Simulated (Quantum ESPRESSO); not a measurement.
# SnS: valence-band photoemission, part 4 of 16

What would valence photoemission of SnS look like, and what sets its shape?

What experiments report for this system:
- Spin–orbit splitting, Sn 3d core-level splitting (3d3/2 - 3d5/2): 8.5 eV (XPS, Al Kalpha; single crystal exfoliated in UHV; 300 K; atomic-like core-level splitting, not a band splitting). “Linear dichroism of the optical properties of SnS and SnSe van der Waals crystals”, 2024, arxiv:2409.17412.

Quantum ESPRESSO 7.5; DFT, PBEsol, plane waves, ultrasoft GBRV pseudopotentials, scalar-relativistic (the session's first sound run).

So far. Step 2 (The base run: self-consistent run): At this level the gap is 0.79 eV on the k-mesh of the self-consistent run, which can miss the band edges.

## 4. Projected DOS and spectra (continued)

Shapes are the site's partial DOS without matrix elements, which overweights lines from ligand s bands. Intensity against emission energy less the core level's binding energy, zero at the valence-band maximum; read off at these points; values in % of the unpolarised maximum:

| emission energy less the core level's binding energy (eV) | S K-beta | S K-beta, E along x | S K-beta, E along y | S K-beta, E along z | S L2,3 |
| --- | --- | --- | --- | --- | --- |
| -21.0 | 0.495 | 0.504 | 0.502 | 0.480 | 0.974 |
| -20.0 | 0.397 | 0.402 | 0.402 | 0.388 | 0.882 |
| -19.0 | 0.351 | 0.353 | 0.353 | 0.346 | 1.02 |
| -18.0 | 0.367 | 0.368 | 0.369 | 0.363 | 1.37 |
| -17.0 | 0.416 | 0.417 | 0.418 | 0.413 | 2.04 |
| -16.0 | 0.499 | 0.501 | 0.500 | 0.495 | 3.43 |
| -15.0 | 0.643 | 0.650 | 0.642 | 0.638 | 7.09 |
| -14.0 | 0.963 | 0.987 | 0.950 | 0.954 | 22.3 |
| -13.0 | 1.49 | 1.50 | 1.48 | 1.49 | 70.3 |
| -12.0 | 1.55 | 1.58 | 1.52 | 1.55 | 79.1 |
| -11.0 | 1.66 | 1.67 | 1.68 | 1.65 | 16.7 |
| -10.0 | 2.41 | 2.40 | 2.45 | 2.39 | 6.18 |
| -9.0 | 4.60 | 4.58 | 4.59 | 4.62 | 3.47 |
| -8.0 | 13.5 | 13.5 | 13.5 | 13.5 | 3.85 |
| -7.0 | 25.2 | 24.6 | 29.2 | 22.0 | 7.31 |
| -6.0 | 20.9 | 21.0 | 21.3 | 20.4 | 7.01 |
| -5.0 | 29.9 | 30.1 | 28.7 | 30.8 | 3.99 |
| -4.0 | 61.9 | 60.3 | 61.4 | 63.9 | 2.84 |
| -3.0 | 87.5 | 82.6 | 92.2 | 87.7 | 3.00 |
| -2.3 | 99.9 | 98.8 | 102 | 98.6 | 2.66 |
| -2.2 | 99.6 | 99.2 | 102 | 97.7 | 2.48 |
| -2.0 | 95.0 | 96.0 | 97.0 | 92.0 | 2.13 |
| -1.0 | 64.5 | 71.1 | 51.8 | 70.6 | 2.92 |
| 0.0 | 22.8 | 24.0 | 18.1 | 26.2 | 0.631 |
| 1.0 | 5.86 | 6.14 | 5.18 | 6.25 | 0.276 |

Sums over each group's atoms; left-over states aren't shared out by site. Site centres, by row:

| group | element | shell | occupied states | centre of occupied part (eV) | centre up to the window's top (eV) |
| --- | --- | --- | --- | --- | --- |
| Sn1 | Sn | 4d | 39.96 | -21.05 | -21.04 |
| Sn1 | Sn | 5s | 7.15 | -5.673 | -4.834 |
| Sn1 | Sn | 5p | 7.029 | -4.37 | 1.22 |
| S5 | S | 3s | 7.243 | -11.77 | -10.49 |
| S5 | S | 3p | 18.27 | -3.231 | -1.651 |

Shapes are the site's partial DOS without matrix elements, which overweights lines from ligand s bands. Emission peaks, by row:

| line | energy (eV) | height (%) |
| --- | --- | --- |
| S K-beta | -6.788 | 25.82 |
| S K-beta | -2.288 | 100 |
| S K-beta, E along x | -6.738 | 25.1 |
| S K-beta, E along x | -2.188 | 99.34 |
| S K-beta, E along y | -6.888 | 29.45 |
| S K-beta, E along y | -2.288 | 102.4 |
| S K-beta, E along z | -6.638 | 23.39 |
| S K-beta, E along z | -2.338 | 98.77 |
| S L2,3 | -12.39 | 100 |
| S L2,3 | -6.488 | 8.672 |

The broadened DOS, unweighted empty DOS by E, zero at the valence-band maximum; read off at these points:

E (eV), broadened DOS, unweighted empty DOS (states/eV/cell) and a bar:
```
    0.000       0.00 
    0.250       0.00 
    0.500       0.03 
    0.750       0.19 #
    1.000       0.72 ###
    1.250       1.70 ########
    1.500       3.11 ##############
    1.750       4.30 ###################
    2.000       4.69 #####################
    2.250       4.62 #####################
    2.500       4.91 ######################
    2.750       5.69 #########################
    3.000       6.52 #############################
    3.137       6.70 ##############################
    3.250       6.61 ##############################
    3.500       5.89 ##########################
    3.750       5.12 #######################
    4.000       5.14 #######################
    4.250       5.59 #########################
    4.500       5.98 ###########################
    4.537       5.99 ###########################
    4.750       5.50 #########################
    5.000       4.84 ######################
    5.250       4.43 ####################
    5.500       4.05 ##################
    5.750       3.68 ################
    6.000       3.63 ################
    6.250       3.86 #################
    6.500       3.63 ################
    6.750       3.28 ###############
    7.000       3.71 #################
```

The spectra weight each projected shell by its atomic cross section (Dirac–Hartree–Slater) and angular factor, for unpolarised light with the analyser at 60° from the beam. Broadening, on top of any smearing of the DOS itself: a Gaussian of 0.2 eV and a Lorentzian of 0.2 eV plus 0.08 times the binding energy (full widths). Curves are cut 10 eV under the photon energy, above any shell that the free atom's threshold puts out of reach, or at the lower edge of the window: 11.2 eV at 21.2 eV, 21.4 eV at 40.8 eV, 21.4 eV at 100 eV, 21.4 eV at 1486.7 eV and 21.4 eV at 5414.7 eV. Dipole terms alone, which is rough above 3 keV; no background, satellites or final-state effects.

Share of each shell in the spectrum's area (%), by photon energy:

| shell | 21.2 eV | 40.8 eV | 100 eV | 1486.7 eV | 5414.7 eV |
| --- | --- | --- | --- | --- | --- |
| Sn 4d | 0.0 | 85.0 | 58.8 | 82.5 | 64.0 |
| Sn 5s | 0.2 | 1.1 | 2.8 | 4.2 | 15.3 |
| Sn 5p | 16.6 | 1.8 | 0.9 | 2.4 | 6.0 |
| S 3s | 0.0 | 4.9 | 10.1 | 6.7 | 12.3 |
| S 3p | 83.1 | 7.3 | 27.5 | 4.2 | 2.4 |

## 5. The base run: bands

The bands are solved at chosen points on the fixed potential.

File bands.in:

```
&control
  calculation = 'bands'
  prefix = 'pes'
  outdir = './tmp'
  pseudo_dir = './pp'
  verbosity = 'high'
/
&system
  ibrav = 0
  nat = 8
  ntyp = 2
  ecutwfc = 40.0
  ecutrho = 200.0
  occupations = 'smearing'
  nbnd = 60
  smearing = 'fd'
  degauss = 0.00147
/
&electrons
  conv_thr = 4.8e-08
  mixing_beta = 0.5
  electron_maxstep = 120
  diago_full_acc = .true.
/
ATOMIC_SPECIES
Sn 118.7100 sn_pbesol_v1.4.uspp.F.UPF
S 32.0600 s_pbesol_v1.4.uspp.F.UPF
CELL_PARAMETERS angstrom
 11.200000000 0.000000000 0.000000000
 0.000000000 3.987000000 0.000000000
 0.000000000 0.000000000 4.334000000
ATOMIC_POSITIONS crystal
Sn 0.880600000 0.750000000 0.880200000
Sn 0.619400000 0.250000000 0.380200000
Sn 0.380600000 0.750000000 0.619800000
Sn 0.119400000 0.250000000 0.119800000
S 0.149200000 0.750000000 0.520700000
S 0.350800000 0.250000000 0.020700000
S 0.649200000 0.750000000 0.979300000
S 0.850800000 0.250000000 0.479300000
K_POINTS crystal
91
 0.00000000 0.00000000 0.00000000 1
 0.05000000 0.00000000 0.00000000 1
 0.10000000 0.00000000 0.00000000 1
 0.15000000 0.00000000 0.00000000 1
 0.20000000 0.00000000 0.00000000 1
 0.25000000 0.00000000 0.00000000 1
 ! [... 83 more points ...]
 0.00000000 0.05000000 0.50000000 1
 0.00000000 0.00000000 0.50000000 1
```

Run with:

```bash
OMP_NUM_THREADS=1 mpirun -n 4 pw.x -nk 4 -in bands.in > bands.out
```

What it wrote:

```text
[banner, memory and clock lines left out]
Program PWSCF v.7.5 starts

          URL

     Atomic positions and unit cell read from directory:
     ./tmp/pes.save/

     Message from routine setup:
     using ibrav=0 with symmetry is DISCOURAGED, use correct ibrav instead

     G-vector sticks info

     bravais-lattice index     =            0
     lattice parameter (alat)  =      21.1649  a.u.
     unit-cell volume          =    1306.0198 (a.u.)^3
     number of atoms/cell      =            8
     number of atomic types    =            2
     number of electrons       =        80.00
     number of Kohn-Sham states=           60
     kinetic-energy cutoff     =      40.0000  Ry
     charge density cutoff     =     200.0000  Ry
     Exchange-correlation= SLA  PW   PSX  PSC
                           (   1   4  10   8   0   0   0)

     celldm(1)=  21.164933  celldm(2)=   0.000000  celldm(3)=   0.000000
     celldm(4)=   0.000000  celldm(5)=   0.000000  celldm(6)=   0.000000

     crystal axes: (cart. coord. in units of alat)
               a(1) = (   1.000000   0.000000   0.000000 )
               a(2) = (   0.000000   0.355982   0.000000 )
               a(3) = (   0.000000   0.000000   0.386964 )

     reciprocal axes: (cart. coord. in units 2 pi/alat)
               b(1) = (  1.000000  0.000000  0.000000 )
               b(2) = (  0.000000  2.809130  0.000000 )
               b(3) = (  0.000000  0.000000  2.584218 )

     PseudoPot. # 1 for Sn read from file:
     ./pp/sn_pbesol_v1.4.uspp.F.UPF
     Pseudo is Ultrasoft + core correction, Zval = 14.0
     Generated by new atomic code, or converted to UPF format
     Using radial grid of  891 points,  6 beta functions with:
                l(1) =   0
                l(2) =   0
                l(3) =   1
                l(4) =   1
                l(5) =   2
                l(6) =   2
     Q(r) pseudized with  8 coefficients,  rinner =    1.350   1.350   1.350
                                                       1.350   1.350

     PseudoPot. # 2 for S  read from file:
     ./pp/s_pbesol_v1.4.uspp.F.UPF
     Pseudo is Ultrasoft + core correction, Zval =  6.0
     Generated by new atomic code, or converted to UPF format
     Using radial grid of  907 points,  6 beta functions with:
                l(1) =   0
                l(2) =   0
                l(3) =   1
                l(4) =   1
                l(5) =   2
                l(6) =   2
     Q(r) pseudized with  8 coefficients,  rinner =    1.300   1.300   1.300
                                                       1.300   1.300

     atomic species   valence    mass     pseudopotential
     Sn               14.00   118.71000     Sn( 1.00)
     S                 6.00    32.06000     S ( 1.00)

      8 Sym. Ops., with inversion, found ( 6 have fractional translation)

                                    s                        frac. trans.

      isym =  1     identity

 cryst.   s( 1) = (     1          0          0      )
                  (     0          1          0      )
                  (     0          0          1      )

 cart.    s( 1) = (  1.0000000  0.0000000  0.0000000 )
                  (  0.0000000  1.0000000  0.0000000 )
                  (  0.0000000  0.0000000  1.0000000 )

      isym =  2     180 deg rotation - cart. axis [0,0,1]

 cryst.   s( 2) = (    -1          0          0      )    f =(  0.5000000 )
                  (     0         -1          0      )       ( -0.0000000 )
                  (     0          0          1      )       (  0.5000000 )

 cart.    s( 2) = ( -1.0000000  0.0000000  0.0000000 )    f =(  0.5000000 )
                  (  0.0000000 -1.0000000  0.0000000 )       ( -0.0000000 )
                  (  0.0000000  0.0000000  1.0000000 )       (  0.1934821 )

      isym =  3     180 deg rotation - cart. axis [0,1,0]

 cryst.   s( 3) = (    -1          0          0      )    f =(  0.0000000 )
                  (     0          1          0      )       (  0.5000000 )
                  (     0          0         -1      )       (  0.0000000 )

 cart.    s( 3) = ( -1.0000000  0.0000000  0.0000000 )    f =(  0.0000000 )
                  (  0.0000000  1.0000000  0.0000000 )       (  0.1779911 )
                  (  0.0000000  0.0000000 -1.0000000 )       (  0.0000000 )

      isym =  4     180 deg rotation - cart. axis [1,0,0]

 cryst.   s( 4) = (     1          0          0      )    f =(  0.5000000 )
                  (     0         -1          0      )       (  0.5000000 )
                  (     0          0         -1      )       (  0.5000000 )

 cart.    s( 4) = (  1.0000000  0.0000000  0.0000000 )    f =(  0.5000000 )
                  (  0.0000000 -1.0000000  0.0000000 )       (  0.1779911 )
                  (  0.0000000  0.0000000 -1.0000000 )       (  0.1934821 )

      isym =  5     inversion

 cryst.   s( 5) = (    -1          0          0      )
                  (     0         -1          0      )
                  (     0          0         -1      )

 cart.    s( 5) = ( -1.0000000  0.0000000  0.0000000 )
                  (  0.0000000 -1.0000000  0.0000000 )
                  (  0.0000000  0.0000000 -1.0000000 )

      isym =  6     inv. 180 deg rotation - cart. axis [0,0,1]

 cryst.   s( 6) = (     1          0          0      )    f =(  0.5000000 )
                  (     0          1          0      )       (  0.0000000 )
                  (     0          0         -1      )       (  0.5000000 )

 cart.    s( 6) = (  1.0000000  0.0000000  0.0000000 )    f =(  0.5000000 )
                  (  0.0000000  1.0000000  0.0000000 )       (  0.0000000 )
                  (  0.0000000  0.0000000 -1.0000000 )       (  0.1934821 )

      isym =  7     inv. 180 deg rotation - cart. axis [0,1,0]

 cryst.   s( 7) = (     1          0          0      )    f =(  0.0000000 )
                  (     0         -1          0      )       (  0.5000000 )
                  (     0          0          1      )       (  0.0000000 )

 cart.    s( 7) = (  1.0000000  0.0000000  0.0000000 )    f =(  0.0000000 )
                  (  0.0000000 -1.0000000  0.0000000 )       (  0.1779911 )
                  (  0.0000000  0.0000000  1.0000000 )       (  0.0000000 )

      isym =  8     inv. 180 deg rotation - cart. axis [1,0,0]

 cryst.   s( 8) = (    -1          0          0      )    f =(  0.5000000 )
                  (     0          1          0      )       (  0.5000000 )
                  (     0          0          1      )       (  0.5000000 )

 cart.    s( 8) = ( -1.0000000  0.0000000  0.0000000 )    f =(  0.5000000 )
                  (  0.0000000  1.0000000  0.0000000 )       (  0.1779911 )
                  (  0.0000000  0.0000000  1.0000000 )       (  0.1934821 )

[...]
cryst. coord.
[...]
k(   84) = (   0.0000000   0.3500000   0.5000000), wk =   0.0219780
        k(   85) = (   0.0000000   0.3000000   0.5000000), wk =   0.0219780
        k(   86) = (   0.0000000   0.2500000   0.5000000), wk =   0.0219780
        k(   87) = (   0.0000000   0.2000000   0.5000000), wk =   0.0219780
        k(   88) = (   0.0000000   0.1500000   0.5000000), wk =   0.0219780
        k(   89) = (   0.0000000   0.1000000   0.5000000), wk =   0.0219780
        k(   90) = (   0.0000000   0.0500000   0.5000000), wk =   0.0219780
        k(   91) = (   0.0000000   0.0000000   0.5000000), wk =   0.0219780

     Dense  grid:    62343 G-vectors     FFT dimensions: (  96,  36,  40)

     Smooth grid:    44619 G-vectors     FFT dimensions: (  90,  32,  36)

     Dynamical RAM for                 wfc:       5.11 MB

     Dynamical RAM for     wfc (w. buffer):       5.11 MB

     Dynamical RAM for           str. fact:       1.90 MB

     Dynamical RAM for           local pot:       0.00 MB

     Dynamical RAM for          nlocal pot:      12.26 MB

     Dynamical RAM for                qrad:       2.27 MB

     Dynamical RAM for          rho,v,vnew:       6.02 MB

     Dynamical RAM for           G-vectors:       3.91 MB

     Dynamical RAM for          h,s,v(r/c):       0.66 MB

     Dynamical RAM for          <psi|beta>:       0.13 MB

     Dynamical RAM for                 psi:      10.22 MB

     Dynamical RAM for                hpsi:      10.22 MB

     Dynamical RAM for                spsi:      10.22 MB

     Dynamical RAM for      wfcinit/wfcrot:      10.30 MB

     Dynamical RAM for           addusdens:      45.90 MB

     The potential is recalculated from file :
     ./tmp/pes.save/charge-density

     Starting wfcs are   52 randomized atomic wfcs +    8 random wfcs

     Band Structure Calculation
     Davidson diagonalization with overlap

     Computing kpt #:     1  of    23 on this pool

     Computing kpt #:     2  of    23 on this pool

     Computing kpt #:     3  of    23 on this pool

     Computing kpt #:     4  of    23 on this pool

     Computing kpt #:     5  of    23 on this pool

     Computing kpt #:     6  of    23 on this pool

     Computing kpt #:     7  of    23 on this pool

     Computing kpt #:     8  of    23 on this pool
     c_bands:  1 eigenvalues not converged

     Computing kpt #:     9  of    23 on this pool

     Computing kpt #:    10  of    23 on this pool

     Computing kpt #:    11  of    23 on this pool

     Computing kpt #:    12  of    23 on this pool

     Computing kpt #:    13  of    23 on this pool

     Computing kpt #:    14  of    23 on this pool

     Computing kpt #:    15  of    23 on this pool

     Computing kpt #:    16  of    23 on this pool

     Computing kpt #:    17  of    23 on this pool

     Computing kpt #:    18  of    23 on this pool

     Computing kpt #:    19  of    23 on this pool

     Computing kpt #:    20  of    23 on this pool

     Computing kpt #:    21  of    23 on this pool

     Computing kpt #:    22  of    23 on this pool

     Computing kpt #:    23  of    23 on this pool

     ethr =  6.00E-11,  avg # of iterations = 67.2

     End of band structure calculation

          k = 0.0000 0.0000 0.0000 (  5561 PWs)   bands (ev):

   -13.0370 -13.0176 -13.0139 -13.0051 -13.0021 -12.9966 -12.9963 -12.9920
   -12.9904 -12.9886 -12.9871 -12.9744 -12.9721 -12.9680 -12.9448 -12.9443
   -12.9318 -12.9310 -12.9262 -12.9136  -5.6876  -5.3595  -4.4052  -3.8954
     0.8861   1.9555   2.5704   3.4445   3.4661   4.5138   4.6208   4.6910
     4.9751   5.0207   5.7484   6.0423   6.2712   6.9704   7.3789   7.6379
     9.0291  10.9974  11.0366  11.1385  11.4621  11.8615  12.2275  13.0806
    13.1526  13.3788  13.7550  14.3383  14.5329  14.6691  14.9862  15.3351
    15.3500  16.3915  16.6685  16.6956

          k = 0.0500 0.0000 0.0000 (  5561 PWs)   bands (ev):

   -13.0369 -13.0180 -13.0137 -13.0052 -13.0020 -12.9970 -12.9960 -12.9920
   -12.9904 -12.9886 -12.9870 -12.9745 -12.9721 -12.9680 -12.9448 -12.9443
   -12.9318 -12.9311 -12.9261 -12.9137  -5.6861  -5.3626  -4.4011  -3.8980
     0.8892   1.9303   2.6000   3.4451   3.4651   4.5024   4.6225   4.6966
     4.9833   5.0165   5.7533   6.0384   6.2687   6.9384   7.3828   7.6373
     9.0662  10.9757  11.0261  11.1593  11.4754  11.8649  12.2305  13.0018
    13.2327  13.3850  13.7322  14.3190  14.5284  14.6633  14.9892  15.3411
    15.3565  16.3614  16.6746  16.6846

          k = 0.1000 0.0000 0.0000 (  5575 PWs)   bands (ev):

   -13.0367 -13.0188 -13.0131 -13.0053 -13.0020 -12.9975 -12.9955 -12.9918
   -12.9904 -12.9886 -12.9868 -12.9748 -12.9721 -12.9682 -12.9447 -12.9442
[...]
15.3759  16.2852  16.6524  16.6917

          k = 0.1500 0.0000 0.0000 (  5583 PWs)   bands (ev):

[...]
15.4081  16.1904  16.6010  16.7172

          k = 0.2000 0.0000 0.0000 (  5583 PWs)   bands (ev):

[...]
15.4529  16.1017  16.5331  16.7482

          k = 0.2500 0.0000 0.0000 (  5595 PWs)   bands (ev):

[...]
15.5099  16.0411  16.4517  16.7828

          k = 0.3000 0.0000 0.0000 (  5597 PWs)   bands (ev):

[...]
15.5784  16.0280  16.3597  16.8193

          k = 0.3500 0.0000 0.0000 (  5598 PWs)   bands (ev):

[...]
15.6575  16.0693  16.2600  16.8277

          k = 0.4000 0.0000 0.0000 (  5598 PWs)   bands (ev):

[...]
15.7460  16.1547  16.1557  16.6923

          k = 0.4500 0.0000 0.0000 (  5598 PWs)   bands (ev):

[...]
15.8422  16.0494  16.2696  16.5460

          k = 0.5000 0.0000 0.0000 (  5578 PWs)   bands (ev):

[...]
15.9441  15.9441  16.4027  16.4027

          k = 0.5000 0.1405 0.0000 (  5588 PWs)   bands (ev):

[...]
15.9593  15.9593  16.2996  16.2996

          k = 0.5000 0.2809 0.0000 (  5590 PWs)   bands (ev):

[...]
15.6930  15.6930  16.4851  16.4851

          k = 0.5000 0.4214 0.0000 (  5598 PWs)   bands (ev):

[...]
15.4310  15.4310  16.8209  16.8209

          k = 0.5000 0.5618 0.0000 (  5598 PWs)   bands (ev):

[...]
15.3238  15.3238  17.1172  17.1172

          k = 0.5000 0.7023 0.0000 (  5588 PWs)   bands (ev):

[...]
15.4513  15.4513  17.2610  17.2610

[...]
15.4421  16.2854  16.5121  16.9716

          k = 0.0000 0.0000 0.5168 (  5595 PWs)   bands (ev):

[...]
15.4869  16.1000  16.6179  17.0875

          k = 0.0000 0.0000 0.6461 (  5590 PWs)   bands (ev):

[...]
15.5862  15.9730  16.7558  17.0019

          k = 0.0000 0.0000 0.7753 (  5602 PWs)   bands (ev):

[...]
15.8056  15.9542  16.8449  16.9216

          k = 0.0000 0.0000 0.9045 (  5602 PWs)   bands (ev):

[...]
16.0951  16.1776  16.7558  17.1118

          k = 0.0000 0.0000 1.0337 (  5610 PWs)   bands (ev):

[...]
16.2024  16.4180  17.0413  17.1027

          k = 0.0000 0.0000 1.1629 (  5608 PWs)   bands (ev):

[...]
16.2244  16.7322  16.8917  17.5890

          k = 0.0000 0.0000 1.2921 (  5600 PWs)   bands (ev):

[...]
6.0105   6.0105   6.3888   6.3888   7.1720   7.1720   8.0530   8.0530
     9.5983   9.5983  10.1035  10.1035  10.3076  10.3076  11.0797  11.0797
    11.7685  11.7685  14.0684  14.0684  15.6800  15.6800  16.0955  16.0955
    16.4312  16.4312  17.4307  17.4307

          k = 0.0500 0.0000 1.2921 (  5596 PWs)   bands (ev):

   -13.0221 -13.0221 -13.0093 -13.0093 -13.0074 -13.0074 -12.9971 -12.9971
   -12.9791 -12.9791 -12.9734 -12.9734 -12.9685 -12.9685 -12.9421 -12.9421
   -12.9364 -12.9364 -12.9197 -12.9197  -4.7579  -4.7579  -4.4750  -4.4750
     0.1349   0.1349   1.4475   1.4475   4.3190   4.3190   5.7413   5.7413
     6.0103   6.0103   6.3676   6.3676   7.1814   7.1814   8.0546   8.0546
[... further rows ...]
```

Elapsed: 2.8 min, on 4 MPI ranks of Arm Neoverse V2, shared host.

This step gave:

```yaml
gap_on_the_path: 0.745 eV
least_direct_gap_on_the_path: 0.854 eV
valence_top_on_path: 0.0715 eV
```

(Part 4 of 16 ends here.)

[Logs are printed without paths, hosts, clocks, repeated set-up lines and the standing remarks that a program may print on its own settings, such as how far it seeks lower states.]

[Hosts, paths, dates, database ids (printed as entryN), source tags and the programs' standing remarks are cut or masked in the printed files.]

[Maps of the electrostatic potential energy from the unnamed code leave out the sawtooth potential of an applied field or a dipole correction, so their vacuum need not be flat; work functions include it.]

[Peak lists hold at most the 14 tallest peaks of each spectrum; further lines can be left out.]
